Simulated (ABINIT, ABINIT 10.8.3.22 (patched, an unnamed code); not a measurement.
## RbBH4 (F-43m): changed settings of a GW run in ABINIT

What do changed inputs do to GW on RbBH4 (F-43m)?

Calculated with ABINIT 10.8.3.22 (patched build); PBEsol and many-body steps on it, plane waves.

### Step 1. The structure

Symmetry: F-43m, No. 216, cubic system. Conventional cell: a = 6.906 Å, b = 6.906 Å, c = 6.906 Å, α = 90.00°, β = 90.00°, γ = 90.00°. Nearest to Rb lie 12 H at 2.92 Å and 6 B at 3.45 Å. Nearest to B lie 4 H at 1.23 Å and 6 Rb at 3.45 Å. Nearest to H lie 1 B at 1.23 Å and 6 H at 2.00 to 2.88 Å and 3 Rb at 2.92 Å. Farther neighbours are not listed.

The cell and positions are those that the Materials Project relaxed with its own functionals (PBE, PBE+U or r2SCAN), kept fixed.

### Step 2. Screening, 2×2×2 mesh, 62 bands, screening to 114.3 eV

This step: ABINIT 10.8.3.22 (patched build); RPA screening on PBEsol, plane waves, norm-conserving pseudopotentials.

The RPA dielectric matrix is built and inverted for each q.

run.abi reads:

```
acell 3*1.0 Angstrom
rprim 
  -0.000000000000 3.453240220000 3.453240220000
  3.453240220000 -0.000000000000 3.453240220000
  3.453240220000 3.453240220000 -0.000000000000
ntypat 3
znucl 37 5 1
natom 6
typat 1 2 3 3 3 3
xred 
  0.000000000000 0.000000000000 0.000000000000
  0.500000000000 0.500000000000 0.500000000000
  0.602415200000 0.602415200000 0.602415200000
  0.192754400000 0.602415200000 0.602415200000
  0.602415200000 0.602415200000 0.192754400000
  0.602415200000 0.192754400000 0.602415200000
pp_dirpath "pseudos"
pseudos "Rb.upf, B.upf, H.upf"
ecut 34
ngkpt 2 2 2
nshiftk 1
shiftk 0 0 0
kptopt 1
chksymbreak 0
istwfk *1
occopt 1
irdwfk 1
optdriver 3
nband 62
ecuteps 4.2
inclvkb 2
awtr 1
symchi 1
indata_prefix "in"
outdata_prefix "out"
tmpdata_prefix "tmp"
```

Started as:

```bash
$ abinit run.abi > log
```

Log:

```text
.Version 10.8.3.22 of ABINIT. v10.8.2 released Aug 2026.

 Symmetries : space group F-4 3 m (#216); Bravais cF (face-center cubic)
[... echo of the input left out ...]
== DATASET  1 ==================================================================
-   mpi_nproc: 1, omp_nthreads: -1 (-1 if OMP is not activated)

--- !DatasetInfo
iteration_state: {dtset: 1, }
dimensions: {natom: 6, nkpt: 3, mband: 62, nsppol: 1, nspinor: 1, nspden: 1, mpw: 5290, }
cutoff_energies: {ecut:  34.0, pawecutdg:  -1.0, }
electrons: {nelect:   1.60000000E+01, charge:   0.00000000E+00, occopt:   1.00000000E+00, tsmear:   1.00000000E-02, }

 SCREENING: Calculation of the susceptibility and dielectric matrices

 Based on a program developped by R.W. Godby, V. Olevano, G. Onida, and L. Reining.
 Incorporated in ABINIT by V. Olevano, G.-M. Rignanese, and M. Torrent.
.Using double precision arithmetic ; gwpc =  8

[... cell and pseudopotentials left out ...]
--------------------------------------------------------------------------------

 ==== K-mesh for the wavefunctions ====
 Number of points in the irreducible wedge :     3
[... list of points left out ...]
 Together with 24 symmetry operations and time-reversal symmetry
 yields     8 points in the full Brillouin Zone.

 ==== Q-mesh for the screening function ====
 Number of points in the irreducible wedge :     3
[... list of points left out ...]
 Together with 24 symmetry operations and time-reversal symmetry
 yields     8 points in the full Brillouin Zone.

 setmesh: FFT mesh size selected  =    36x   36x   36
          total number of points  =        46656

 vcoul_init : cutoff-mode = AUXILIARY_FUNCTION
 q-points for optical limit:   1
     1)      0.000010    0.000020    0.000030

- screening: taking advantage of time-reversal symmetry
- Maximum band index for partially occupied states nbvw = 8
- Remaining bands to be divided among processors   nbcw = 54
- Number of bands treated by each node ~54

 Number of electrons calculated from density =   16.0000; Expected =   16.0000
 average of density, n =  0.028788
 r_s =    2.0241
 omega_plasma =   16.3667 [eV]

 calculating chi0 at frequencies [eV] :
  1    0.000000E+00    0.000000E+00
  2    0.000000E+00    1.636674E+01

--------------------------------------------------------------------------------
  q-point number  1        q = ( 0.000000, 0.000000, 0.000000) [r.l.u.]
--------------------------------------------------------------------------------
[... chi0 elements left out ...]
 For q-point:  0.000010 0.000020 0.000030
  dielectric constant =   2.3298
  dielectric constant without local fields =   2.6839

  Average fulfillment of the sum rule on Im[epsilon] for q-point    1 :     68.38  [%]
[... wings left out ...]
  q-point number  2        q = ( 0.500000, 0.000000, 0.000000) [r.l.u.]
--------------------------------------------------------------------------------
[... chi0 elements left out ...]
  Average fulfillment of the sum rule on Im[epsilon] for q-point    2 :     77.72  [%]

 [... 1 further q-points ...]
```

Wall time 8.6 s (1 MPI rank of Arm Neoverse V1, shared host); peak memory 0.25 GiB.

Numbers from this step:

```yaml
eps_infinity_with_local_fields_on_this_mesh_along_the_program_s_q_direction: 2.330
the_same_without_local_fields: 2.684
plasma_frequency: 16.37 eV
plane_waves_in_the_screening_matrix: 259
```

Local fields lower ε∞ by 13 %. On a Γ-centred mesh this coarse the value itself is usually too large, while a short band sum pulls it down.

### Step 3. Base

The self-energy is evaluated for the states that the input lists, and the levels follow from it, in one-shot runs by the linearised quasiparticle equation.

This step: G0W0 on PBEsol, plane waves, norm-conserving pseudopotentials.

run.abi, as its differences from that of step 2:

```diff
@@ -27,8 +27,17 @@
 irdwfk 1
-optdriver 3
+optdriver 4
 nband 62
+gwcalctyp 0
+ecutsigx 34
+symsigma 1
+nkptgw 2
+kptgw 
+  0.0000000000 0.0000000000 0.0000000000
+  0.5000000000 0.5000000000 0.0000000000
+bdgw 
+  6 12
+  7 10
 ecuteps 4.2
-inclvkb 2
-awtr 1
-symchi 1
+irdscr 1
+ppmodel 1
 indata_prefix "in"
```

Started as:

```bash
$ abinit run.abi > log
```

Log:

```text
.Version 10.8.3.22 of ABINIT. v10.8.2 released Aug 2026.

 Symmetries : space group F-4 3 m (#216); Bravais cF (face-center cubic)
[... echo of the input left out ...]
== DATASET  1 ==================================================================
-   mpi_nproc: 1, omp_nthreads: -1 (-1 if OMP is not activated)

--- !DatasetInfo
iteration_state: {dtset: 1, }
dimensions: {natom: 6, nkpt: 3, mband: 62, nsppol: 1, nspinor: 1, nspden: 1, mpw: 5290, }
cutoff_energies: {ecut:  34.0, pawecutdg:  -1.0, }
electrons: {nelect:   1.60000000E+01, charge:   0.00000000E+00, occopt:   1.00000000E+00, tsmear:   1.00000000E-02, }

 SIGMA: Calculation of the GW corrections

 Based on a program developped by R.W. Godby, V. Olevano, G. Onida, and L. Reining.
 Incorporated in ABINIT by V. Olevano, G.-M. Rignanese, and M. Torrent.
.Using double precision arithmetic ; gwpc =  8

[... cell and pseudopotentials left out ...]
--------------------------------------------------------------------------------

 ==== K-mesh for the wavefunctions ====
 Number of points in the irreducible wedge :     3
[... list of points left out ...]
 Together with 24 symmetry operations and time-reversal symmetry
 yields     8 points in the full Brillouin Zone.

 ==== Q-mesh for screening function ====
 Number of points in the irreducible wedge :     3
[... list of points left out ...]
 Together with 24 symmetry operations and time-reversal symmetry
 yields     8 points in the full Brillouin Zone.

 vcoul_init : cutoff-mode = AUXILIARY_FUNCTION
 q-points for optical limit:   1
     1)      0.000010    0.000020    0.000030
 setmesh: FFT mesh size selected  =    50x   50x   50
          total number of points  =       125000

 Number of electrons calculated from density =   16.0000; Expected =   16.0000
 average of density, n =  0.028788
 r_s =    2.0241
 omega_plasma =   16.3667 [eV]

 === KS Band Gaps ===
  >>>> For spin  1
   Minimum direct gap =   6.0181 [eV], located at k-point      :   0.5000  0.5000  0.0000
   Fundamental gap    =   5.9086 [eV], Top of valence bands at :   0.0000  0.0000  0.0000
                                       Bottom of conduction at :   0.5000  0.5000  0.0000
 SIGMA fundamental parameters:
 PLASMON POLE MODEL  1
 number of plane-waves for SigmaX                 5209
 number of plane-waves for SigmaC and W            259
 number of plane-waves for wavefunctions          5209
 number of bands                                    62
 number of independent spin polarizations            1
 number of spinorial components                      1
 number of k-points in IBZ                           3
 number of q-points in IBZ                           3
 number of symmetry operations                      24
 number of k-points in BZ                            8
 number of q-points in BZ                            8
 number of frequencies for dSigma/dE                 9
 frequency step for dSigma/dE [eV]                0.25
 number of omega for Sigma on real axis              0
 max omega for Sigma on real axis  [eV]           0.00
 zcut for avoiding poles [eV]                     0.10

 EPSILON^-1 parameters (SCR file):
 dimension of the eps^-1 matrix on file            259
 dimension of the eps^-1 matrix used               259
 number of plane-waves for wavefunctions          5209
 number of bands                                    62
 number of q-points in IBZ                           3
 number of frequencies                               2
 number of real frequencies                          1
 number of imag frequencies                          1

 matrix elements of self-energy operator (all in [eV])

 Perturbative Calculation

--- !SelfEnergy_ee
iteration_state: {dtset: 1, }
kpoint     : [   0.000,    0.000,    0.000, ]
spin       : 1
KS_gap     :    6.167
QP_gap     :    8.940
Delta_QP_KS:    2.773
data: !SigmaeeData |
     Band     E0 <VxcDFT>   SigX SigC(E0)      Z dSigC/dE  Sig(E)    E-E0       E
        6  -2.776 -12.269 -16.117   2.136   0.821  -0.217 -13.675  -1.406  -4.182
        7  -2.776 -12.269 -16.117   2.136   0.821  -0.217 -13.675  -1.406  -4.182
        8  -2.776 -12.269 -16.117   2.136   0.821  -0.217 -13.675  -1.406  -4.182
        9   3.392  -7.687  -3.475  -2.630   0.864  -0.158  -6.321   1.367   4.758
       10   4.738  -7.771  -3.324  -2.536   0.871  -0.148  -6.106   1.664   6.403
       11   4.738  -7.771  -3.324  -2.536   0.871  -0.148  -6.106   1.664   6.403
       12   4.738  -7.771  -3.324  -2.536   0.871  -0.148  -6.106   1.664   6.403

--- !SelfEnergy_ee
iteration_state: {dtset: 1, }
kpoint     : [   0.500,    0.500,    0.000, ]
spin       : 1
KS_gap     :    6.018
QP_gap     :    8.727
Delta_QP_KS:    2.709
data: !SigmaeeData |
     Band     E0 <VxcDFT>   SigX SigC(E0)      Z dSigC/dE  Sig(E)    E-E0       E
        7  -2.885 -12.215 -16.036   2.110   0.822  -0.216 -13.622  -1.407  -4.293
        8  -2.885 -12.215 -16.036   2.110   0.822  -0.216 -13.622  -1.407  -4.293
        9   3.133  -6.780  -2.852  -2.441   0.875  -0.142  -5.478   1.302   4.435
       10   5.481  -7.575  -3.010  -2.796   0.868  -0.153  -6.041   1.535   7.015

== END DATASET(S) ==============================================================
================================================================================

 -outvars: echo values of variables after computation  --------
           etotal      0.0000000000E+00
            nband          62
             nkpt           3
          spgroup         216
 [... the other variables as echoed above ...]

 Calculation completed.
```

Run time: 11 s. Hardware: 1 MPI rank; peak memory 0.24 GiB.

Numbers from this step:

```yaml
g0w0_gap_on_the_points_computed: 8.617 eV
starting_gap_on_the_mesh: 5.909 eV
k_of_the_valence_top: 0, 0, 0
k_of_the_conduction_bottom: 0.5, 0.5, 0
z_at_the_valence_top: 0.821
z_at_the_conduction_bottom: 0.875
least_direct_g0w0_gap_on_the_computed_points: 8.728 eV
```

The gap on the mesh goes from 5.91 eV to 8.62 eV, a correction of +2.71 eV.

### Step 4. Exchange cutoff

run.abi, as its differences from that of step 3:

```diff
@@ -30,3 +30,3 @@
 gwcalctyp 0
-ecutsigx 34
+ecutsigx 10.2
 symsigma 1
```

Started as:

```bash
$ abinit run.abi > log
```

Log:

```text
.Version 10.8.3.22 of ABINIT. v10.8.2 released Aug 2026.

 Symmetries : space group F-4 3 m (#216); Bravais cF (face-center cubic)
[... echo of the input left out ...]
== DATASET  1 ==================================================================
-   mpi_nproc: 1, omp_nthreads: -1 (-1 if OMP is not activated)

--- !DatasetInfo
iteration_state: {dtset: 1, }
dimensions: {natom: 6, nkpt: 3, mband: 62, nsppol: 1, nspinor: 1, nspden: 1, mpw: 5290, }
cutoff_energies: {ecut:  34.0, pawecutdg:  -1.0, }
electrons: {nelect:   1.60000000E+01, charge:   0.00000000E+00, occopt:   1.00000000E+00, tsmear:   1.00000000E-02, }

 SIGMA: Calculation of the GW corrections

 Based on a program developped by R.W. Godby, V. Olevano, G. Onida, and L. Reining.
 Incorporated in ABINIT by V. Olevano, G.-M. Rignanese, and M. Torrent.
.Using double precision arithmetic ; gwpc =  8

[... cell and pseudopotentials left out ...]
--------------------------------------------------------------------------------

 ==== K-mesh for the wavefunctions ====
 Number of points in the irreducible wedge :     3
[... list of points left out ...]
 Together with 24 symmetry operations and time-reversal symmetry
 yields     8 points in the full Brillouin Zone.

 ==== Q-mesh for screening function ====
 Number of points in the irreducible wedge :     3
[... list of points left out ...]
 Together with 24 symmetry operations and time-reversal symmetry
 yields     8 points in the full Brillouin Zone.

 vcoul_init : cutoff-mode = AUXILIARY_FUNCTION
 q-points for optical limit:   1
     1)      0.000010    0.000020    0.000030
 setmesh: FFT mesh size selected  =    40x   40x   40
          total number of points  =        64000

 Number of electrons calculated from density =   16.0000; Expected =   16.0000
[...]
number of omega for Sigma on real axis              0
 max omega for Sigma on real axis  [eV]           0.00
 zcut for avoiding poles [eV]                     0.10

 EPSILON^-1 parameters (SCR file):
 dimension of the eps^-1 matrix on file            259
 dimension of the eps^-1 matrix used               259
 number of plane-waves for wavefunctions          5209
 number of bands                                    62
 number of q-points in IBZ                           3
 number of frequencies                               2
 number of real frequencies                          1
 number of imag frequencies                          1

 matrix elements of self-energy operator (all in [eV])

 Perturbative Calculation

--- !SelfEnergy_ee
iteration_state: {dtset: 1, }
kpoint     : [   0.000,    0.000,    0.000, ]
spin       : 1
KS_gap     :    6.167
QP_gap     :    8.936
Delta_QP_KS:    2.769
data: !SigmaeeData |
     Band     E0 <VxcDFT>   SigX SigC(E0)      Z dSigC/dE  Sig(E)    E-E0       E
        6  -2.776 -12.269 -16.110   2.136   0.821  -0.217 -13.669  -1.400  -4.176
        7  -2.776 -12.269 -16.110   2.136   0.821  -0.217 -13.669  -1.400  -4.176
        8  -2.776 -12.269 -16.110   2.136   0.821  -0.217 -13.669  -1.400  -4.176
[...]
--- !SelfEnergy_ee
iteration_state: {dtset: 1, }
kpoint     : [   0.500,    0.500,    0.000, ]
spin       : 1
KS_gap     :    6.018
QP_gap     :    8.723
Delta_QP_KS:    2.705
data: !SigmaeeData |
     Band     E0 <VxcDFT>   SigX SigC(E0)      Z dSigC/dE  Sig(E)    E-E0       E
[...]
9   3.133  -6.780  -2.850  -2.441   0.875  -0.142  -5.477   1.303   4.436
       10   5.481  -7.575  -3.006  -2.796   0.868  -0.153  -6.037   1.538   7.019

== END DATASET(S) ==============================================================
================================================================================

 -outvars: echo values of variables after computation  --------
           etotal      0.0000000000E+00
            nband          62
             nkpt           3
          spgroup         216
 [... the other variables as echoed above ...]

 Calculation completed.
```

Run time: 11 s. Hardware: 1 MPI rank; peak memory 0.24 GiB.

This step gave:

| Property | Result |
| --- | --- |
| G0W0 gap on the points computed | 8.612 eV |
| starting gap on the mesh | 5.909 eV |
| k of the valence top | 0, 0, 0 |
| k of the conduction bottom | 0.5, 0.5, 0 |
| Z at the valence top | 0.821 |
| Z at the conduction bottom | 0.875 |
| least direct G0W0 gap on the computed points | 8.723 eV |

### Step 5. More bands than the file holds

run.abi, as its differences from that of step 4:

```diff
@@ -28,5 +28,5 @@
 optdriver 4
-nband 62
+nband 423
 gwcalctyp 0
-ecutsigx 10.2
+ecutsigx 34
 symsigma 1
```

Started as:

```bash
$ abinit run.abi > log
```

Log:

```text
.Version 10.8.3.22 of ABINIT. v10.8.2 released Aug 2026.

 Symmetries : space group F-4 3 m (#216); Bravais cF (face-center cubic)
================================================================================
 Values of the parameters that define the memory need of the present run
     intxc =       0    ionmov =       0      iscf =       7    lmnmax =       6
     lnmax =       6     mgfft =      50  mpssoang =       3    mqgrid =    3001
     natom =       6  nloc_mem =       1    nspden =       1   nspinor =       1
    nsppol =       1      nsym =      24    n1xccc =    2501    ntypat =       3
    occopt =       1   xclevel =       2
-    mband =         423        mffmem =           1         mkmem =           3
       mpw =        5290          nfft =      125000          nkpt =           3
================================================================================
  Rough estimation (10% accuracy) of disk space for files :
================================================================================

--------------------------------------------------------------------------------
------------- Echo of variables that govern the present computation ------------
--------------------------------------------------------------------------------
 -outvars: echo values of preprocessed input variables --------
            acell      1.8897261259E+00  1.8897261259E+00  1.8897261259E+00 Bohr

             bdgw           6      12       7      10
      chksymbreak           0
             ecut      3.40000000E+01 Hartree
          ecuteps      4.20000000E+00 Hartree
         ecutsigx      3.40000000E+01 Hartree
          ecutwfn      3.40000000E+01 Hartree
-          fftalg         112
           irdscr           1
           irdwfk           1

[...]
.Using double precision arithmetic ; gwpc =  8

 Real(R)+Recip(G) space primitive vectors, cartesian coordinates (Bohr,Bohr^-1):
 R(1)=  0.0000000  6.5256783  6.5256783  G(1)= -0.0766204  0.0766204  0.0766204
 R(2)=  6.5256783  0.0000000  6.5256783  G(2)=  0.0766204 -0.0766204  0.0766204
 R(3)=  6.5256783  6.5256783  0.0000000  G(3)=  0.0766204  0.0766204 -0.0766204
 Unit cell volume ucvol=  5.5578519E+02 bohr^3
 Angles (23,13,12)=  6.00000000E+01  6.00000000E+01  6.00000000E+01 degrees

--- Pseudopotential description ------------------------------------------------
- Rb Generated using ONCVPSP code by D. R. Hamann
- 37.00000   9.00000  180301                  znucl, zion, pspdat
12 -116133 2 -1 2280                          pspcod,pspxc,lmax,lloc,mmax
     nproj     2     2     2
  pspatm : epsatm=   34.48401057
         --- l  ekb(1:nproj) -->
[...]
pspatm: atomic psp has been read  and splines computed

- B Generated using ONCVPSP code by D. R. Hamann
-  5.00000   3.00000  180301                  znucl, zion, pspdat
12 -116133 1 -1 1534                          pspcod,pspxc,lmax,lloc,mmax
     nproj     2     2     0
  pspatm : epsatm=    3.20154509
         --- l  ekb(1:nproj) -->
[...]
1   -3.609180   -0.822621
 pspatm: atomic psp has been read  and splines computed

- H Generated using ONCVPSP code by D. R. Hamann
-  1.00000   1.00000  180301                  znucl, zion, pspdat
12 -116133 1 -1 1180                          pspcod,pspxc,lmax,lloc,mmax
     nproj     2     1     0
  pspatm : epsatm=    0.35585368
         --- l  ekb(1:nproj) -->
             0   -1.674911   -0.523609
             1   -0.494138
 pspatm: atomic psp has been read  and splines computed

   6.25743526E+02                                ecore*ucvol(ha*bohr**3)
--------------------------------------------------------------------------------

--- !ERROR
message: |
    Number of bands stored WFK file is less than required.
    WFK mband: 155, self-energy nband: 423

--- from the log ---
Number of bands stored WFK file is less than required.
    WFK mband: 155, self-energy nband: 423
```

It took 2 s on 1 MPI rank; peak memory 0.05 GiB.

The run stopped with an error after 2 s.

The program's words: Number of bands stored WFK file is less than required. WFK mband: 155, self-energy nband: 423

The fault put into this input: more bands than the file holds.

### Step 6. The runs together

Times are wall times on 1 MPI rank of Arm Neoverse V1, shared host, good to a factor of about two. A run's time includes the screening step that it read.

| run | mesh | bands | screening cutoff (eV) | DFT gap (eV) | gap on the mesh (eV) | direct (eV) | ε∞ used | time |
| --- | --- | --- | --- | --- | --- | --- | --- | --- |
| base | 2×2×2 | 62 | 114.3 | 5.909 | 8.617 | 8.728 | 2.33 | 20 s |
| exchange cutoff | 2×2×2 | 62 | 114.3 | 5.909 | 8.612 | 8.723 | 2.33 | 20 s |

### Step 7. Results

```
base            : 8.617 eV
exchange cutoff : 8.612 eV
known limits    : not at the basis limit; no spin-orbit coupling; coarse k mesh
```

In words: Exchange cutoff: −0.005 eV against base (keys changed: ecutsigx). Bands and cutoff are finite, so the gap is not at the basis limit. The miss can reach some tenths of an eV and take either sign; the mesh is an error of its own. In the G0W0 runs levels were corrected at 2 k points alone, so a gap called «on the mesh» is the least over those, and an edge elsewhere would be missed. The 2×2×2 mesh is coarse for this cell, which bears on the long-range parts of exchange and screening. The many-body steps are scalar-relativistic: spin-orbit coupling is not in them.

[Paths, hosts, dates, memory and timing lines, banners, echoed tables and standing remarks are left out of the program output.]

[Logs are printed without paths, hosts, clocks, repeated set-up lines and the standing remarks that a program may print on its own settings, such as how far it seeks lower states.]

[Runs of the session that timed out or met a known fault of the program may be left out.]

[Hosts, paths, dates, database ids (printed as entryN), source tags and the programs' standing remarks are cut or masked in the printed files.]

[G0W0 gaps are taken among the corrected bands and points alone; a level outside them can change the order at an edge.]

[Where the unnamed code stands beside ABINIT at settings called matched, ABINIT's density can come from a denser mesh and the files from another edition; pairs whose starting gaps differed by over 0.03 eV were left out, so agreement reads better than it is.]
